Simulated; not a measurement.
# The substitutional impurity La_In in In2O3 (R-3c) at charge −1, part 2 of 2

Wanted: the geometry of La_In at charge −1 in In2O3 (R-3c), and the states that it brings. We take a cell of 80 host atoms with 1 In taken out and 1 La put in.

Plane-wave PAW DFT, r2SCAN; relaxation and single points of a defect supercell at fixed charge in a uniform background.

So far: The starting structure; Relaxing the atoms, r2SCAN.

## (3) Single point

Level of this step: plane-wave PAW DFT, r2SCAN; single point of a charged defect supercell on the structure relaxed with r2SCAN; PAW set soft_1.

The relaxed structure is kept and the sampling changed to a 2×2×2 shifted mesh. This run also reports how far each state near the gap is spread, and the spin density at the nuclei.

The sampling is now a 2×2×2 shifted mesh.

File qm1_M1.point/input.yaml:

```yaml
crystal:
  checkpoint: "../qm1_M1.relax.run"
  host: checkpoint
total_charge: -1
basis:
  ecutwfc: 500
  xc_grid: 2
hamiltonian:
  xc: r2scan
  pseudopotentials: { kind: paw, paw: { folder: soft_1 } }
kpoints:
  mp_grid: { grid: [2, 2, 2], shift: [0.5, 0.5, 0.5] }
magnetization:
  spin_polarized: true
  initial_magnetization: 1
  spin_locking: { lock_magnetization: hard }
scf:
  occupations: { method: fermi_dirac, width: 0.01 }
  max_iter: 80
output:
  forces: true
  eigenvalues: true
  charged_corrections:
    epsilon: [5.22, 5.22, 4.98]
    static_epsilon: [12.14, 12.14, 15.15]
    defect_position: [0.428533, 0.428533, 0.428533]
  eigenstates: { localisation: true }
  populations: true
  efg: {}
  band_densities: [{ bands: [v1, v1] }, { bands: [c1, c1] }]
  write_density: true
  write_potential: true
  volumetric_format: npy
  elf: true
checkpoint:
  read: "../qm1_M1.relax.run"
  write: "../qm1_M1.point.run"
  compress: false
  write_wavefunctions: false
  write_every: 100000
```

Launch:

```
$ dft run input.yaml --threads 8 --pin off --max-ram 15073MiB --backend cpu --events-out ev --progress --plain --runs-dir out
```

Numbers of over 12 decimals in the logs are rounded to 6 here.

The log of the run:

```text
[...]
crystal.checkpoint: the structure is that of <dir>, a `relax` run, at its step 6: its result, under r2scan at a charge of -1 e; 80 atoms read, 0 with a starting moment; crystal.structure_sha256 for this input is
La: projections on atomic orbitals take those of the free atom [Kr 4d10] 4f0 5s2 5p6 5d1 6s2, of charge +0.00 (hamiltonian.pseudopotentials.projection_atoms); the dataset's partial waves leave at most 1.9e-5 of an orbital's norm unspanned inside its sphere
In, La: output.efg is read without spin–orbit coupling, which moves field gradients at and beside such atoms by some per cent and up to a factor of two; PAW files take it under magnetization.noncollinear and magnetization.spin_orbit
[...]
Crystal: 80 atoms, lattice volume = 1020.616 Å³
Basis set: ecut = 500 eV, 25859 PW (Γ), exchange–correlation on 180×180×180 points (8 copies of the dense FFT grid, shifted against one another)
Bands: 432, of which v1, the nominal top of the filled ones, is band 352 counted from 1 (351 counted from 0)
Symmetry: 1 space group operations
[...]
k-points: 4 of 8 (time reversal used)
[...]
Stability of the state it starts from, as read at its close in the collinear treatment: not read, because the mixer in use, unlike msr1, does not test its closes by its own steps (another_mixer); its run was given moments
Starting moments: Σ|m| = 1 μB on 80 of 80 sites; this step starts from the density that it was given
[...]
SCF iter   8: F=-207538.628678 eV  HF=-207538.628678 eV  |F-HF|=2.42e-8  |Δ(HF+E_count)|=   9.20e-8  Δρ=8.52e-7 (↑8.52e-7 ↓7.70e-7)  dr2=1.83e-8  dr2_τ=2.31e-10  dr2_m=4.26e-10  M=1.000 μB ∫|m|=1.058 μB  ethr=1.42e-11  ⟨swp⟩=7.2  Hψ=18267  notcnv=0
SCF 1 converged in 8 iterations: F = -207538.628678 eV  dr2 = 1.83e-8
[...]
this state was not tested for a lower state beside it, because the mixer in use, unlike msr1, does not test its closes by its own steps (another_mixer; see scf.mixing.algorithm and scf.lower_state_search)
SCF converged after 8 iterations
Magnetization: 1.0000 μB (352.0000 up, 351.0000 down)
Absolute magnetization: 1.0327 μB (∫|ρ↑−ρ↓|, with the PAW one-centre terms)
[...]
Per-site moments (μB) at R_I (Å): [(0.00340113, 0.881062), (0.00151669, 0.940429), (0.00422807, 0.876657), [... 77 left out ...]
Free energy (F): -207538.628678 eV
[...]
Internal energy: -207538.628678 eV  (E = F + TS)
E sigma→0 (E₀):  -207538.628678 eV
Fermi energy:    11.478158 (↑ 12.231955, ↓ 9.886685) eV
[...]
--- Forces (eV/Å), atoms counted from 1 ---
  atom   1  In     0.00029606    -0.00108468     0.00278696
  atom   2  La    -0.00009096    -0.00073284     0.02104095
  [... 13 atoms left out ...]
  atom  16  O     -0.01370533     0.01768770    -0.00028739
  [... 2 atoms left out ...]
  atom  19  O     -0.01458956     0.00115436    -0.01535612
  [... 7 atoms left out ...]
  atom  27  O      0.02160057     0.00328275     0.00060212
  atom  28  O      0.00749829     0.01222189    -0.01507106
  [... 16 atoms left out ...]
  atom  45  O     -0.00858845    -0.01996412    -0.00029025
  [... 4 atoms left out ...]
  atom  50  O      0.00556427    -0.01243586    -0.01520730
  [... 3 atoms left out ...]
  atom  54  In     0.00636469    -0.00044841     0.00255116
  [... 9 atoms left out ...]
  atom  64  In    -0.00318264     0.00537386     0.00250742
  [... 16 atoms left out ...]
  max |Σ_I F_I| component: 3.00e-4 eV/Å
--- PAW observables at the nuclei: V_zz in 10²¹ V/m², potentials from the cell's mean, atoms counted from 1 ---
  atom   1  In V_zz =    +4.378148   η = 0.0010   by run symmetry: allowed
            electrostatic potential = -7942.654288 V   contact ρ = 1198057.771785 e/Å³   contact ρ_s (e/Å³): all electrons +2.268770, valence +2.205548
  atom   2  La V_zz =   +17.993173   η = 0.0003   by run symmetry: allowed
[...]
atom  16  O  V_zz =    -5.970343   η = 0.6096   by run symmetry: allowed
[...]
atom  19  O  V_zz =    -6.106080   η = 0.7523   by run symmetry: allowed
[...]
atom  27  O  V_zz =    -5.970834   η = 0.6095   by run symmetry: allowed
[...]
atom  28  O  V_zz =    -6.106202   η = 0.7520   by run symmetry: allowed
[...]
atom  45  O  V_zz =    -5.969784   η = 0.6095   by run symmetry: allowed
[...]
atom  50  O  V_zz =    -6.106889   η = 0.7523   by run symmetry: allowed
[...]
atom  54  In V_zz =    +4.668067   η = 0.4555   by run symmetry: allowed
[...]
atom  64  In V_zz =    +4.664839   η = 0.4542   by run symmetry: allowed
[...]
F Makov-Payne    = n/a  (the rows are of the electrons' constant alone; dft place-levels tells what screens the charge)
[...]
--- Band table (eV; the first three rows and the last of 8) ---
[...]
[... further k-points left out ...]
--- Löwdin populations: 80 sites ---
  site symbol       q [e]    m [muB]
     0     In     11.7705     0.0154
     1     La     10.0210     0.0178
  [... 13 atoms left out ...]
    15      O      6.7533     0.0103
  [... 2 atoms left out ...]
    18      O      6.7064     0.0077
  [... 7 atoms left out ...]
    26      O      6.7534     0.0103
    27      O      6.7064     0.0077
  [... 16 atoms left out ...]
    44      O      6.7533     0.0103
  [... 4 atoms left out ...]
    49      O      6.7064     0.0077
  [... 3 atoms left out ...]
    53     In     11.7700     0.0173
  [... 9 atoms left out ...]
    63     In     11.7700     0.0173
  [... 16 atoms left out ...]
  spilling = 0.003697 (of n_electrons = 703.000000)
--- Band densities, each state counted as filled ---
  window                                       electrons  max residual (eV)  cut levels
  bands: [v1, v1]                    1.000000 + 1.000000             1.4e-4           0
  bands: [c1, c1]                    1.000000 + 1.000000             1.5e-4           0
```

Elapsed: 5.5 min, on 8 threads of Arm Neoverse V1, shared host; peak memory 11 GiB; 43 min of CPU time.

The column dr2 measures how far the density is from self-consistency, as an energy; F and HF (Harris–Foulkes) agree once it is small.

Under r2SCAN at a 2×2×2 shifted mesh the largest force component on this structure is 0.02 eV/Å.

From eigenstates.tsv, first k-point; energies on the run's zero. The participation number counts the atoms that a state is spread over, of 80; bands count from 0.

```csv
spin,band,energy (eV),occupation,participation,largest share on,share
down,345,8.579,1.00,41.1,O48,0.05
down,346,8.591,1.00,45.4,O16,0.04
down,347,8.595,1.00,41.8,O30,0.04
down,348,8.602,1.00,54.1,O10,0.03
down,349,8.755,1.00,19.6,O28,0.10
down,350,8.756,1.00,18.5,O50,0.11
down,351,11.007,0.00,79.0,In3,0.01
down,352,12.800,0.00,78.7,O18,0.02
down,353,14.021,0.00,73.5,O60,0.02
down,354,14.072,0.00,60.0,In74,0.04
down,355,14.074,0.00,72.3,In22,0.02
up,346,8.572,1.00,45.2,O16,0.04
up,347,8.577,1.00,41.2,O30,0.04
up,348,8.585,1.00,54.1,O10,0.03
up,349,8.737,1.00,19.6,O28,0.10
up,350,8.738,1.00,18.5,O50,0.11
up,351,10.969,1.00,79.0,In3,0.01
up,352,12.765,0.00,78.6,O18,0.02
up,353,13.985,0.00,73.5,O60,0.02
up,354,14.037,0.00,60.1,In74,0.04
up,355,14.038,0.00,72.2,In22,0.02
up,356,14.195,0.00,57.9,La2,0.06
```

Valence electrons by atom (Löwdin), nearest atoms first, with the excess over far atoms of the same element, which can also hold differences between inequivalent host sites (the log counts sites from 0):

```csv
atom,distance from the centre (Å),electrons,excess
La2,0.27,10.021,-
O45,2.32,6.753,-0.038
O16,2.32,6.753,-0.038
O27,2.32,6.753,-0.038
O50,2.36,6.706,-0.085
O28,2.37,6.706,-0.085
O19,2.37,6.706,-0.085
In1,3.09,11.770,0.009
```

The atoms' spheres hold 0.51 of the 1 μB, none over 0.01 μB.

Contact couplings A = (2/3) μ0 ge μB gN μN ρs / (2S h), for each element's most abundant magnetic isotope:

```csv
atom,isotope,distance from the centre (Å),contact spin density (e/Å³),A (MHz)
In3,115In,6.81,2.92,426.7
In72,115In,8.00,2.92,426.6
In74,115In,4.18,2.79,406.8
In61,115In,6.32,2.78,405.4
In51,115In,6.33,2.78,405.4
In31,115In,6.33,2.78,405.3
In73,115In,6.81,2.76,403.1
In22,115In,5.79,2.74,400.2
In42,115In,5.80,2.74,400.1
In12,115In,5.79,2.74,400.1
```

Spin density in the ac plane at fractional y = 0.429, through the centre, with atoms of La and O and In within 0.45 Å of it.

Values in units of 1e-3 e/Å³, 13 rows by 16 columns, each cell a mean:
```
 1.4  0.5  0.4  0.1  0.2  1.2 -1.1  0.2  1.5  0.5  0.3  0.1  0.3  1.4 -1.1  0.2
 1.9  0.7  0.5  0.6  0.4  0.5  0.8  0.3  2.1  0.9  0.7  0.7  0.3  0.5  0.7  0.3
 1.0  0.7  0.2  0.4  1.0  0.9  0.4  0.7  1.2  1.0  0.8  1.5  1.6  1.0  0.3  0.7
 2.3  0.2  0.0  1.0  1.2  0.7  0.4  1.9  2.7  0.3  0.5  0.2  0.8  1.0  0.4  1.7
 0.8  0.3  0.7  0.5  1.8  0.4  0.4  0.3  1.3  0.3  0.8  0.3  4.5  1.8  0.3  0.2
 0.5  0.6  1.1  0.9  0.3  0.1  0.2  0.3  0.4  0.6  1.1  0.9  0.5  0.7  0.5  0.8
 1.0  0.4  0.3  0.3  0.3  0.1  0.8  0.3  0.3  0.5  0.4  0.3  0.7  1.5  0.4  1.5
 1.6  0.5  0.2  0.1  0.3  0.1  0.3  0.7  0.4  0.3  0.4  0.2  0.1  0.9 -0.6 -1.0
 2.0  1.0  0.7  0.9  0.9  0.6  0.2  0.0  0.2  0.3  0.7  1.2  0.9  0.6  0.9  1.2
 0.9  0.6  0.5  0.6  1.1  1.3  0.4  0.8  0.5  0.4  0.4  0.6  1.3  1.6  0.4  1.0
 3.0  0.3  0.5  0.3  2.5  0.7  0.3  1.1  3.8  0.4  0.4  0.3  2.9  0.8  0.6  0.8
 0.2  0.4  1.0  0.5  2.1  1.9  0.2  0.2  0.1  0.1  0.8  0.5  2.5  2.1  0.2  0.5
 0.8  0.7  0.8  0.6  0.6  0.8  1.0  1.3  0.6  0.4  0.6  0.7  0.7  0.8  1.0  1.4
```
Columns run along a (11.6 Å), rows up along c (11.6 Å). Atoms in or near the plane, at fractional coordinates: La at (0.44, 0.44), O at (0.27, 0.13), In at (0.43, 0.93), O at (0.25, 0.65), In at (0.93, 0.43), O at (0.77, 0.13), In at (0.93, 0.93), O at (0.77, 0.62).

ELF in the ac plane at fractional y = 0.429, through the centre, with atoms of La and O and In within 0.45 Å of it. It is the smooth field of the valence electrons, not physical close to the nuclei.

Values, 13 rows by 16 columns, each cell a mean:
```
0.13 0.08 0.12 0.47 0.37 0.16 0.05 0.11 0.13 0.07 0.12 0.46 0.34 0.16 0.05 0.11
0.17 0.08 0.06 0.23 0.43 0.23 0.13 0.11 0.17 0.09 0.06 0.26 0.47 0.24 0.12 0.10
0.24 0.05 0.09 0.16 0.14 0.11 0.18 0.36 0.21 0.05 0.04 0.11 0.15 0.12 0.18 0.38
0.74 0.29 0.23 0.71 0.52 0.18 0.28 0.77 0.73 0.28 0.11 0.49 0.43 0.17 0.25 0.76
0.68 0.41 0.11 0.57 0.78 0.65 0.13 0.45 0.73 0.45 0.10 0.51 0.79 0.69 0.19 0.36
0.10 0.11 0.08 0.11 0.30 0.36 0.32 0.17 0.15 0.15 0.08 0.11 0.41 0.53 0.28 0.05
0.08 0.04 0.13 0.31 0.14 0.55 0.62 0.67 0.34 0.03 0.15 0.29 0.13 0.15 0.11 0.15
0.16 0.09 0.10 0.47 0.54 0.28 0.60 0.41 0.75 0.14 0.13 0.51 0.54 0.18 0.08 0.05
0.15 0.06 0.05 0.13 0.22 0.16 0.17 0.51 0.62 0.19 0.04 0.14 0.25 0.17 0.12 0.17
0.55 0.15 0.07 0.24 0.19 0.12 0.28 0.67 0.50 0.13 0.09 0.26 0.19 0.12 0.27 0.69
0.79 0.47 0.11 0.63 0.73 0.43 0.16 0.67 0.79 0.49 0.13 0.65 0.73 0.41 0.15 0.63
0.37 0.29 0.09 0.27 0.69 0.75 0.31 0.14 0.45 0.36 0.10 0.28 0.70 0.74 0.30 0.10
0.05 0.04 0.08 0.10 0.13 0.23 0.18 0.10 0.04 0.05 0.07 0.09 0.13 0.23 0.18 0.09
```
Columns run along a (11.6 Å), rows up along c (11.6 Å). Atoms in or near the plane, at fractional coordinates: La at (0.44, 0.44), O at (0.27, 0.13), In at (0.43, 0.93), O at (0.25, 0.65), In at (0.93, 0.43), O at (0.77, 0.13), In at (0.93, 0.93), O at (0.77, 0.62).

Valence density in the ac plane at fractional y = 0.429, through the centre, with atoms of La and O and In within 0.45 Å of it. It is the smooth field of the valence electrons, not physical close to the nuclei.

Ten steps, logarithmic in the rise over the least value, from '0' (0.03 × 1e0 e/Å³) to '9' (9.68 × 1e0 e/Å³), each cell a mean:
```
210001222225798631000012222368875
421001233324799963100012332258998
521000123332468874210012343225888
421000123332124553100001333222355
210000123322122332100001233211233
431001233332123543200001233222345
753102355432124676420012443221246
664211367753112466532113566421135
344311246764200234432112477642012
012211113444210001222111246642100
000000001133432100000100013333200
000001110124555431000011111356531
200001222124566653100012221368875
421001233323566665310013332258998
631000233322345665410012343225888
421000123322123454310001233212355
221000123332112332100001233211233
531000123332223554200011233322345
763101234432123676421013443321246
665311246653112467642113566421125
344321135775310134432112577641002
012211113565310001222111246642100
000000001233321000000100012333100
000000111124554200000011111355531
```
Columns run along a (11.6 Å), rows up along c (11.6 Å). Atoms in or near the plane, at fractional coordinates: La at (0.44, 0.44), O at (0.27, 0.13), In at (0.43, 0.93), O at (0.25, 0.65), In at (0.93, 0.43), O at (0.77, 0.13), In at (0.93, 0.93), O at (0.77, 0.62).

From the caveats of place-levels on the r2SCAN run of this state at a 2×2×2 shifted mesh, each cut to its opening words:

- charge −1 (1 μB): it parts from the run at its places by a charge that spreads by about 3.8 Å along one vector (1.6 Å or more is wide), by its potential at epsilon [5.22, 5.22, [...]
- charge −1 (1 μB): a band-filling correction moves a carrier to the host's band edge, which changes its energy by -1.389 eV
- charge −1 (1 μB): its alignment with the host at atomic sites is doubtful: the mean over the far sites moves by -0.0731 eV from their farther parts to their nearer, more than [...]
- charge −1 (1 μB): its moments are held at its close (magnetization.spin_locking), by a field of 0.471 eV a Bohr magneton, and its energy and levels are of the state that this [...]
- charge −1 (1 μB): flagged: stability check not made

## (4) Results

| Property | Result |
| --- | --- |
| charge | −1 |
| total moment | 1.00 μB, locked in the input |
| energy gained in the first finished relaxation of this state as set up | 3.11 eV, from the randomly displaced start |
| largest displacement from the ideal sites | 0.27 Å |
| neighbours of La2 | O 2.28, O 2.28, O 2.28, O 2.51, O 2.51, O 2.51 Å |
| move of La2 off its site | 0.27 Å |
| states at the filling edge | highest filled above lowest empty |

**Reading.** At charge −1 the cell relaxes by 3.11 eV from its start (a figure that depends in part on that start) in its first finished relaxation; after the last one (r2SCAN) atoms stand up to 0.27 Å from the ideal sites. place-levels (r2SCAN) holds charge −1 at 1 μB, and puts (0/−1) at 1.82 eV (with band filling) above the valence top, with a gap of 1.80 eV. The energy fell by 3.111 eV from the randomly displaced start; against the sites as typed, La2 ends farthest off, by 0.27 Å, once the mean shift is taken out. Against a neutral run at the same places, place-levels reads the difference in charge as wide (3.81 Å where it is widest against the cell, wide from 1.57 Å); the carrier so read can be that of either run. Under r2SCAN at a 2×2×2 shifted mesh, the highest filled level lies above the lowest empty one, over k-points or spin channels, under a smearing of 0.01 eV. Under r2SCAN at a 2×2×2 shifted mesh, the place-levels run that reads this state adds a band-filling term of -1.39 eV, which it does where it finds carriers beyond a band edge of the host. Under r2SCAN the spin or a carrier reads as spread out; as far as it is, those hyperfine couplings shrink as the cell grows and aren't those of a centre alone. Limits: r2SCAN makes the gap too small and tends to spread out bound carriers; spin–orbit coupling, which can matter with heavy atoms, is left out.

[Logs are printed without paths, hosts, clocks, repeated set-up lines and the standing remarks that a program may print on its own settings, such as how far it seeks lower states.]

[Hosts, paths, dates, database ids (printed as entryN), source tags and the programs' standing remarks are cut or masked in the printed files.]

[A defect's name tells the site on which it was built; relaxed atoms can leave that site.]

[For some hosts the program warned that the k-mesh of the response run may be too coarse for force constants and the static dielectric constant; such warnings are not shown here.]
